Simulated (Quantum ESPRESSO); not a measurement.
## Mn3ZnC: parallel and opposed starts

Aim: find out which collinear order of Mn3ZnC costs least.

Method: PBE; plane waves with GBRV 1.5 PBE potentials, no spin-orbit coupling, in Quantum ESPRESSO 7.5.

## (1) Set-up

Symmetry: Pm-3m, No. 221, cubic system. The conventional cell has a = 3.876 Å, b = 3.876 Å, c = 3.876 Å, α = 90.00°, β = 90.00°, γ = 90.00°. Mn has 2 C at 1.94 Å and 8 Mn at 2.74 Å and 4 Zn at 2.74 Å nearest. Nearest to Zn lie 12 Mn at 2.74 Å. Nearest to C lie 6 Mn at 1.94 Å. Farther neighbours are not listed.

The cell comes from Materials Project 2023-11-01, a database of computed structures, and need not be the stable phase.

## (2) Run 1 (ferro +++)

The signs are those of the starting moments on the seeded atoms, the atoms that are given a moment.

pw.in

```
&CONTROL
  calculation = 'scf'
  prefix = 'pwscf'
  outdir = './tmp'
  pseudo_dir = './pseudo'
  disk_io = 'nowf'
  tprnfor = .true.
  tstress = .true.
/
&SYSTEM
  ibrav = 0
  celldm(1) = 8
  nat = 5
  ntyp = 3
  ecutwfc = 40
  ecutrho = 280
  nbnd = 50
  occupations = 'smearing'
  smearing = 'fd'
  degauss = 0.00734986
  nspin = 2
  starting_magnetization(1) = 0.2333
  starting_magnetization(2) = 0
  starting_magnetization(3) = 0
/
&ELECTRONS
  conv_thr = 1d-08
  electron_maxstep = 150
  mixing_beta = 0.3
/
ATOMIC_SPECIES
Mn     54.9380 mn_pbe_v1.5.uspp.F.UPF
Zn     65.3800 zn_pbe_v1.uspp.F.UPF
C      12.0110 c_pbe_v1.2.uspp.F.UPF
CELL_PARAMETERS alat
   0.9154629394817    0.0000000000000    0.0000000000000
   0.0000000000000    0.9154629394817    0.0000000000000
   0.0000000000000    0.0000000000000    0.9154629394817
ATOMIC_POSITIONS crystal
Mn      0.0000000000    0.5000000000    0.5000000000
Mn      0.5000000000    0.5000000000    0.0000000000
Mn      0.5000000000    0.0000000000    0.5000000000
Zn      0.0000000000    0.0000000000    0.0000000000
C       0.5000000000    0.5000000000    0.5000000000
K_POINTS automatic
8 8 8 0 0 0
```

Launch:

```console
OMP_NUM_THREADS=1 mpirun -n 2 pw.x -nk 2 -in pw.in > pw.out
```

What it wrote:

```text
Program PWSCF v.7.5 starts

     Message from routine setup:
     using ibrav=0 with symmetry is DISCOURAGED, use correct ibrav instead

     K-points division:     npool     =       2
     Subspace diagonalization in iterative solution of the eigenvalue problem:

     G-vector sticks info
     --------------------
     sticks:   dense  smooth     PW     G-vecs:    dense   smooth      PW
     Sum        1201     673    213                31103    13397    2325

     Using Slab Decomposition

     bravais-lattice index     =            0
     lattice parameter (alat)  =       8.0000  a.u.
     unit-cell volume          =     392.8188 (a.u.)^3
     number of atoms/cell      =            5
     number of atomic types    =            3
     number of electrons       =        69.00
     number of Kohn-Sham states=           50
     kinetic-energy cutoff     =      40.0000  Ry
     charge density cutoff     =     280.0000  Ry
     scf convergence threshold =      1.0E-08
     mixing beta               =       0.3000
     number of iterations used =            8  plain     mixing
     Exchange-correlation= SLA  PW   PBE  PBE
                           (   1   4   3   4   0   0   0)

     celldm(1)=   8.000000  celldm(2)=   0.000000  celldm(3)=   0.000000
     celldm(4)=   0.000000  celldm(5)=   0.000000  celldm(6)=   0.000000

     crystal axes: (cart. coord. in units of alat)
               a(1) = (   0.915463   0.000000   0.000000 )
               a(2) = (   0.000000   0.915463   0.000000 )
               a(3) = (   0.000000   0.000000   0.915463 )

     reciprocal axes: (cart. coord. in units 2 pi/alat)
               b(1) = (  1.092344  0.000000  0.000000 )
               b(2) = (  0.000000  1.092344  0.000000 )
               b(3) = (  0.000000  0.000000  1.092344 )

     PseudoPot. # 1 for Mn read from file:
     mn_pbe_v1.5.uspp.F.UPF
     Pseudo is Ultrasoft + core correction, Zval = 15.0
     Generated by new atomic code, or converted to UPF format
     Using radial grid of  859 points,  6 beta functions with:
                l(1) =   0
                l(2) =   0
                l(3) =   1
                l(4) =   1
                l(5) =   2
                l(6) =   2
     Q(r) pseudized with  8 coefficients,  rinner =    0.950   0.950   0.950
                                                       0.950   0.950

     PseudoPot. # 2 for Zn read from file:
     zn_pbe_v1.uspp.F.UPF
     Pseudo is Ultrasoft, Zval = 20.0
     Generated by new atomic code, or converted to UPF format
     Using radial grid of  943 points,  6 beta functions with:
                l(1) =   0
                l(2) =   0
                l(3) =   1
                l(4) =   1
                l(5) =   2
                l(6) =   2
     Q(r) pseudized with  8 coefficients,  rinner =    1.100   1.100   1.100
                                                       1.100   1.100

     PseudoPot. # 3 for C  read from file:
     c_pbe_v1.2.uspp.F.UPF
     Pseudo is Ultrasoft + core correction, Zval =  4.0
     Generated by new atomic code, or converted to UPF format
     Using radial grid of  721 points,  4 beta functions with:
                l(1) =   0
                l(2) =   0
                l(3) =   1
                l(4) =   1
     Q(r) pseudized with  8 coefficients,  rinner =    1.100   1.100   1.100

     atomic species   valence    mass     pseudopotential
     Mn               15.00    54.93800     Mn( 1.00)
     Zn               20.00    65.38000     Zn( 1.00)
     C                 4.00    12.01100     C ( 1.00)

     Starting magnetic structure
     atomic species   magnetization
     Mn              0.233
     Zn              0.000
     C               0.000

     48 Sym. Ops., with inversion, found

   Cartesian axes

     site n.     atom                  positions (alat units)
         1        Mn     tau(   1) = (   0.0000000   0.4577315   0.4577315  )
         2        Mn     tau(   2) = (   0.4577315   0.4577315   0.0000000  )
         3        Mn     tau(   3) = (   0.4577315   0.0000000   0.4577315  )
         4        Zn     tau(   4) = (   0.0000000   0.0000000   0.0000000  )
         5        C      tau(   5) = (   0.4577315   0.4577315   0.4577315  )

     number of k points=    35  Fermi-Dirac smearing, width (Ry)=  0.0073
                       cart. coord. in units 2pi/alat
        k(    1) = (   0.0000000   0.0000000   0.0000000), wk =   0.0019531
        k(    2) = (   0.0000000   0.0000000   0.1365429), wk =   0.0117188
        k(    3) = (   0.0000000   0.0000000   0.2730859), wk =   0.0117188
        k(    4) = (   0.0000000   0.0000000   0.4096288), wk =   0.0117188
        k(    5) = (   0.0000000   0.0000000  -0.5461718), wk =   0.0058594
        [... 30 further k-points ...]

     Dense  grid:    31103 G-vectors     FFT dimensions: (  40,  40,  40)

     Smooth grid:    13397 G-vectors     FFT dimensions: (  30,  30,  30)

     Check: negative core charge=   -0.000057
     Generating pointlists ...
     new r_m :   0.1888 (alat units)  1.5105 (a.u.) for type    1
     new r_m :   0.2670 (alat units)  2.1362 (a.u.) for type    2
     new r_m :   0.1888 (alat units)  1.5105 (a.u.) for type    3

     Initial potential from superposition of free atoms

     starting charge      67.4996, renormalised to      69.0000
     Starting wfcs are   56 randomized atomic wfcs

     Self-consistent Calculation

     iteration #  1     ecut=    40.00 Ry     beta= 0.30
     Davidson diagonalization with overlap
     ethr =  1.00E-02,  avg # of iterations =  2.9

     total energy              =   -1096.11388341 Ry
     estimated scf accuracy    <      25.39321576 Ry

     total magnetization       =     7.38 Bohr mag/cell
     absolute magnetization    =     7.66 Bohr mag/cell

     iteration #  2     ecut=    40.00 Ry     beta= 0.30
     Davidson diagonalization with overlap
     ethr =  1.00E-02,  avg # of iterations =  2.4

     total energy              =   -1106.24018161 Ry
     estimated scf accuracy    <      13.50712486 Ry

     total magnetization       =     6.07 Bohr mag/cell
     absolute magnetization    =     6.46 Bohr mag/cell

     iteration #  3     ecut=    40.00 Ry     beta= 0.30
     Davidson diagonalization with overlap
     ethr =  1.00E-02,  avg # of iterations =  2.0

     total energy              =   -1106.77556519 Ry
     estimated scf accuracy    <       2.20851314 Ry

     total magnetization       =     7.54 Bohr mag/cell
     absolute magnetization    =     8.27 Bohr mag/cell

     [... further iterations left out ...]

     iteration # 13     ecut=    40.00 Ry     beta= 0.30
     Davidson diagonalization with overlap
     ethr =  6.43E-09,  avg # of iterations =  1.4

     total energy              =   -1106.68388038 Ry
     estimated scf accuracy    <       0.00000369 Ry

     total magnetization       =     6.93 Bohr mag/cell
     absolute magnetization    =     7.75 Bohr mag/cell

     iteration # 14     ecut=    40.00 Ry     beta= 0.30
     Davidson diagonalization with overlap
     ethr =  5.35E-09,  avg # of iterations =  2.0

     total energy              =   -1106.68388183 Ry
     estimated scf accuracy    <       0.00000020 Ry

     total magnetization       =     6.93 Bohr mag/cell
     absolute magnetization    =     7.75 Bohr mag/cell

     iteration # 15     ecut=    40.00 Ry     beta= 0.30
     Davidson diagonalization with overlap
     ethr =  2.89E-10,  avg # of iterations =  2.0

     total energy              =   -1106.68388192 Ry
     estimated scf accuracy    <       0.00000001 Ry

     total magnetization       =     6.92 Bohr mag/cell
     absolute magnetization    =     7.74 Bohr mag/cell

     iteration # 16     ecut=    40.00 Ry     beta= 0.30
     Davidson diagonalization with overlap
     ethr =  1.81E-11,  avg # of iterations =  2.0

     Magnetic moment per site  (integrated on atomic sphere of radius R)
     atom   1 (R=0.189)  charge= 11.9819  magn=  2.0963
     atom   2 (R=0.189)  charge= 11.9819  magn=  2.0963
     atom   3 (R=0.189)  charge= 11.9819  magn=  2.0963
     atom   4 (R=0.267)  charge= 18.9116  magn= -0.0801
     atom   5 (R=0.189)  charge=  3.0685  magn= -0.1809

     End of self-consistent calculation

     [... lines left out ...]
     the Fermi energy is    15.7930 ev

!    total energy              =   -1106.68388195 Ry
     estimated scf accuracy    <          1.3E-09 Ry
     smearing contrib. (-TS)   =      -0.00808337 Ry
     internal energy E=F+TS    =   -1106.67579858 Ry

     The total energy is F=E-TS. E is the sum of the following terms:
     one-electron contribution =    -639.86426822 Ry
     hartree contribution      =     354.27802713 Ry
     xc contribution           =    -125.63817167 Ry
     ewald contribution        =    -695.45138583 Ry

     total magnetization       =     6.93 Bohr mag/cell
     absolute magnetization    =     7.75 Bohr mag/cell

     convergence has been achieved in  16 iterations

     Forces acting on atoms (cartesian axes, Ry/au):

     atom    1 type  1   force =     0.00000000    0.00000000    0.00000000
     atom    2 type  1   force =     0.00000000    0.00000000    0.00000000
     atom    3 type  1   force =     0.00000000    0.00000000    0.00000000
     atom    4 type  2   force =     0.00000000    0.00000000    0.00000000
     atom    5 type  3   force =     0.00000000    0.00000000    0.00000000

     Total force =     0.000000     Total SCF correction =     0.000000

     Computing stress (Cartesian axis) and pressure

          total   stress  (Ry/bohr**3)                   (kbar)     P=      -14.22
  -0.00009668   0.00000000   0.00000000          -14.22        0.00        0.00
   0.00000000  -0.00009668   0.00000000            0.00      -14.22        0.00
   0.00000000   0.00000000  -0.00009668            0.00        0.00      -14.22

=------------------------------------------------------------------------------=
   JOB DONE.
=------------------------------------------------------------------------------=
```

Elapsed: 79 s, on 2 MPI ranks of Arm Neoverse V1, shared host; peak memory 0.33 GiB; 2.6 min of CPU time.

Spin moment in the atom's sphere by atom:

```
atom  spin moment in the atom's sphere (μB)
 Mn1                                   2.10
 Mn2                                   2.10
 Mn3                                   2.10
 Zn4                                  -0.08
  C5                                  -0.18
```

Read from the output:

```
smearing term TS       : 0.1100 eV
pressure               : -1.422 GPa
magnetization          : 6.925 μB
absolute magnetization : 7.745 μB
final state            : ferromagnetic
```

## (3) Run 2, typed as ferri ++−

pw.in: that of step 2 with these lines changed.

```diff
@@ -13,6 +13,6 @@
   nat = 5
-  ntyp = 3
+  ntyp = 4
   ecutwfc = 40
   ecutrho = 280
-  nbnd = 50
+  nbnd = 47
   occupations = 'smearing'
@@ -22,4 +22,5 @@
   starting_magnetization(1) = 0.2333
-  starting_magnetization(2) = 0
+  starting_magnetization(2) = -0.2333
   starting_magnetization(3) = 0
+  starting_magnetization(4) = 0
 /
@@ -31,3 +32,4 @@
 ATOMIC_SPECIES
-Mn     54.9380 mn_pbe_v1.5.uspp.F.UPF
+Mn1    54.9380 mn_pbe_v1.5.uspp.F.UPF
+Mn2    54.9380 mn_pbe_v1.5.uspp.F.UPF
 Zn     65.3800 zn_pbe_v1.uspp.F.UPF
@@ -39,5 +41,5 @@
 ATOMIC_POSITIONS crystal
-Mn      0.0000000000    0.5000000000    0.5000000000
-Mn      0.5000000000    0.5000000000    0.0000000000
-Mn      0.5000000000    0.0000000000    0.5000000000
+Mn1     0.0000000000    0.5000000000    0.5000000000
+Mn1     0.5000000000    0.5000000000    0.0000000000
+Mn2     0.5000000000    0.0000000000    0.5000000000
 Zn      0.0000000000    0.0000000000    0.0000000000
```

What it wrote:

```text
[banner, memory and clock lines left out]
Program PWSCF v.7.5 starts

     Message from routine setup:
     using ibrav=0 with symmetry is DISCOURAGED, use correct ibrav instead

     bravais-lattice index     =            0
     lattice parameter (alat)  =       8.0000  a.u.
     unit-cell volume          =     392.8188 (a.u.)^3
     number of atoms/cell      =            5
     number of atomic types    =            4
     number of electrons       =        69.00
     number of Kohn-Sham states=           47
     kinetic-energy cutoff     =      40.0000  Ry
     charge density cutoff     =     280.0000  Ry
     scf convergence threshold =      1.0E-08
     mixing beta               =       0.3000
     number of iterations used =            8  plain     mixing
     Exchange-correlation= SLA  PW   PBE  PBE
                           (   1   4   3   4   0   0   0)

     celldm(1)=   8.000000  celldm(2)=   0.000000  celldm(3)=   0.000000
     celldm(4)=   0.000000  celldm(5)=   0.000000  celldm(6)=   0.000000

     crystal axes: (cart. coord. in units of alat)
               a(1) = (   0.915463   0.000000   0.000000 )
               a(2) = (   0.000000   0.915463   0.000000 )
               a(3) = (   0.000000   0.000000   0.915463 )

     reciprocal axes: (cart. coord. in units 2 pi/alat)
               b(1) = (  1.092344  0.000000  0.000000 )
               b(2) = (  0.000000  1.092344  0.000000 )
               b(3) = (  0.000000  0.000000  1.092344 )

     PseudoPot. # 1 for Mn read from file:
     mn_pbe_v1.5.uspp.F.UPF
     Pseudo is Ultrasoft + core correction, Zval = 15.0

     PseudoPot. # 2 for Mn read from file:
     mn_pbe_v1.5.uspp.F.UPF
     Pseudo is Ultrasoft + core correction, Zval = 15.0

     PseudoPot. # 3 for Zn read from file:
     zn_pbe_v1.uspp.F.UPF
     Pseudo is Ultrasoft, Zval = 20.0

     PseudoPot. # 4 for C  read from file:
     c_pbe_v1.2.uspp.F.UPF
     Pseudo is Ultrasoft + core correction, Zval =  4.0

     atomic species   valence    mass     pseudopotential
     Mn1              15.00    54.93800     Mn( 1.00)
     Mn2              15.00    54.93800     Mn( 1.00)
     Zn               20.00    65.38000     Zn( 1.00)
     C                 4.00    12.01100     C ( 1.00)

     Starting magnetic structure
     atomic species   magnetization
     Mn1             0.233
     Mn2            -0.233
     Zn              0.000
     C               0.000

     16 Sym. Ops., with inversion, found

   Cartesian axes

     site n.     atom                  positions (alat units)
         1        Mn1    tau(   1) = (   0.0000000   0.4577315   0.4577315  )
         2        Mn1    tau(   2) = (   0.4577315   0.4577315   0.0000000  )
         3        Mn2    tau(   3) = (   0.4577315   0.0000000   0.4577315  )
         4        Zn     tau(   4) = (   0.0000000   0.0000000   0.0000000  )
         5        C      tau(   5) = (   0.4577315   0.4577315   0.4577315  )

     number of k points=    75  Fermi-Dirac smearing, width (Ry)=  0.0073
                       cart. coord. in units 2pi/alat
        k(    1) = (   0.0000000   0.0000000   0.0000000), wk =   0.0019531
        k(    2) = (   0.0000000   0.0000000   0.1365429), wk =   0.0078125
        k(    3) = (   0.0000000   0.0000000   0.2730859), wk =   0.0078125
        k(    4) = (   0.0000000   0.0000000   0.4096288), wk =   0.0078125
        k(    5) = (   0.0000000   0.0000000  -0.5461718), wk =   0.0039062
        [... 70 further k-points ...]

     Dense  grid:    31103 G-vectors     FFT dimensions: (  40,  40,  40)

     Smooth grid:    13397 G-vectors     FFT dimensions: (  30,  30,  30)

     Check: negative core charge=   -0.000057
     Generating pointlists ...
     new r_m :   0.1888 (alat units)  1.5105 (a.u.) for type    1
     new r_m :   0.1888 (alat units)  1.5105 (a.u.) for type    2
     new r_m :   0.2670 (alat units)  2.1362 (a.u.) for type    3
     new r_m :   0.1888 (alat units)  1.5105 (a.u.) for type    4

     Initial potential from superposition of free atoms

     starting charge      67.4996, renormalised to      69.0000
     Starting wfcs are   56 randomized atomic wfcs

     Self-consistent Calculation

     iteration #  1     ecut=    40.00 Ry     beta= 0.30
     Davidson diagonalization with overlap
     ethr =  1.00E-02,  avg # of iterations =  2.0

     total energy              =   -1097.68574607 Ry
     estimated scf accuracy    <      22.27065633 Ry

     total magnetization       =     2.48 Bohr mag/cell
     absolute magnetization    =     7.83 Bohr mag/cell

     iteration #  2     ecut=    40.00 Ry     beta= 0.30
     Davidson diagonalization with overlap
     ethr =  1.00E-02,  avg # of iterations =  2.6

     total energy              =   -1106.24846969 Ry
     estimated scf accuracy    <      10.95119698 Ry

     total magnetization       =     2.08 Bohr mag/cell
     absolute magnetization    =     7.12 Bohr mag/cell

     [... further iterations left out ...]

     iteration # 22     ecut=    40.00 Ry     beta= 0.30
     Davidson diagonalization with overlap
     ethr =  1.33E-10,  avg # of iterations =  2.1

     total energy              =   -1106.66853275 Ry
     estimated scf accuracy    <       0.00000002 Ry

     total magnetization       =     1.00 Bohr mag/cell
     absolute magnetization    =     6.53 Bohr mag/cell

     iteration # 23     ecut=    40.00 Ry     beta= 0.30
     Davidson diagonalization with overlap
     ethr =  2.54E-11,  avg # of iterations =  2.2

     Magnetic moment per site  (integrated on atomic sphere of radius R)
     atom   1 (R=0.189)  charge= 11.9660  magn=  1.5652
     atom   2 (R=0.189)  charge= 11.9660  magn=  1.5652
     atom   3 (R=0.189)  charge= 11.9662  magn= -2.1846
     atom   4 (R=0.267)  charge= 18.9102  magn= -0.0226
     atom   5 (R=0.189)  charge=  3.0739  magn= -0.0313

     End of self-consistent calculation

     Number of k-points >= 100: set verbosity='high' to print the bands.

     the Fermi energy is    15.7109 ev

!    total energy              =   -1106.66853277 Ry
     estimated scf accuracy    <          3.7E-09 Ry
     smearing contrib. (-TS)   =      -0.01200079 Ry
     internal energy E=F+TS    =   -1106.65653197 Ry

     The total energy is F=E-TS. E is the sum of the following terms:
     one-electron contribution =    -639.58402529 Ry
     hartree contribution      =     353.88455897 Ry
     xc contribution           =    -125.50567983 Ry
     ewald contribution        =    -695.45138583 Ry

     total magnetization       =     1.00 Bohr mag/cell
     absolute magnetization    =     6.53 Bohr mag/cell

     convergence has been achieved in  23 iterations

     Forces acting on atoms (cartesian axes, Ry/au):

     atom    1 type  1   force =     0.00000000    0.00000000    0.00000000
     atom    2 type  1   force =     0.00000000    0.00000000    0.00000000
     atom    3 type  2   force =     0.00000000    0.00000000    0.00000000
     atom    4 type  3   force =     0.00000000    0.00000000    0.00000000
     atom    5 type  4   force =     0.00000000    0.00000000    0.00000000

     Total force =     0.000000     Total SCF correction =     0.000000

     Computing stress (Cartesian axis) and pressure

          total   stress  (Ry/bohr**3)                   (kbar)     P=      -39.28
  -0.00036883   0.00000000   0.00000000          -54.26        0.00        0.00
   0.00000000  -0.00006348   0.00000000            0.00       -9.34        0.00
   0.00000000   0.00000000  -0.00036883            0.00        0.00      -54.26
```

Run time: 3.6 min. Hardware: 2 MPI ranks; peak memory 0.39 GiB.

Spin moment in the atom's sphere by atom:

```
atom  spin moment in the atom's sphere (μB)
 Mn1                                   1.57
 Mn2                                   1.57
 Mn3                                  -2.18
 Zn4                                  -0.02
  C5                                  -0.03
```

This step gave:

```yaml
smearing_term_ts: 0.1633 eV
pressure: -3.928 GPa
magnetization: 1 μB
absolute_magnetization: 6.527 μB
final_state: ferrimagnetic
```

(Part 1 of 2 ends here.)

[Logs and program files are shortened in this print: banners, set-up blocks, solver, clock and traceback lines can be left out without a mark of their own.]

[Logs are printed without paths, hosts, clocks, repeated set-up lines and the standing remarks that a program may print on its own settings, such as how far it seeks lower states.]

[Hosts, paths, dates, database ids (printed as entryN), source tags and the programs' standing remarks are cut or masked in the printed files.]

[Where a cell is said to come from a database of computed structures, the database is the Materials Project.]
